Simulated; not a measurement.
# Direct or indirect: CdBrCl sheet (P3m1)

```
CELL_PARAMETERS angstrom
3.98705 0.00000 0.00000
1.99353 3.45289 0.00000
0.00000 0.00000 29.76079
ATOMIC_POSITIONS crystal
Cd 0.66667 0.66667 0.32328
Br 0.33333 0.33333 0.26959
Cl 0.00000 0.00000 0.37039
```

Method: PBE, independent particles, without spin-orbit coupling, line width 0.1 eV (Gaussian). The band structure gives a fundamental gap of 3.30 eV. The spectrum of vertical transitions near the edge:

```json
{"E (eV)": "2.82", "absorbance (%), E ∥ xy": "0.00"}
{"E (eV)": "2.94", "absorbance (%), E ∥ xy": "0.00"}
{"E (eV)": "3.06", "absorbance (%), E ∥ xy": "0.00"}
{"E (eV)": "3.18", "absorbance (%), E ∥ xy": "0.04"}
{"E (eV)": "3.30", "absorbance (%), E ∥ xy": "0.41"}
{"E (eV)": "3.42", "absorbance (%), E ∥ xy": "0.79"}
{"E (eV)": "3.54", "absorbance (%), E ∥ xy": "0.82"}
{"E (eV)": "3.66", "absorbance (%), E ∥ xy": "0.81"}
{"E (eV)": "3.78", "absorbance (%), E ∥ xy": "0.80"}
{"E (eV)": "3.90", "absorbance (%), E ∥ xy": "0.81"}
{"E (eV)": "4.02", "absorbance (%), E ∥ xy": "0.86"}
{"E (eV)": "4.14", "absorbance (%), E ∥ xy": "1.42"}
{"E (eV)": "4.26", "absorbance (%), E ∥ xy": "3.29"}
{"E (eV)": "4.38", "absorbance (%), E ∥ xy": "4.39"}
{"E (eV)": "4.50", "absorbance (%), E ∥ xy": "4.27"}
{"E (eV)": "4.62", "absorbance (%), E ∥ xy": "4.00"}
```

Task: Is the gap direct or indirect, and about where do vertical transitions set in?

Result: Direct: the band path has its least direct gap at the fundamental one, 3.30 eV, and the curves rise from there. Lines are broadened by 0.1 eV, which spreads the edge.

Cells made by substitution are models, which may or may not match a known phase.

Wall times of the underlying runs (PBE, CdBrCl, 3 atoms, k-mesh 8×8×1, cutoff 420 eV), all on 4 threads of AMD EPYC 9R45 (Zen 5), shared host:

| run | dense mesh | wall time |
| --- | --- | --- |
| cell relaxation | – | 4.7 s |
| SCF and bands | – | 2.8 s |
| SCF and optical response | 15×15×1 | 13 s |

[Logs are printed without paths, hosts, clocks, repeated set-up lines and the standing remarks that a program may print on its own settings, such as how far it seeks lower states.]
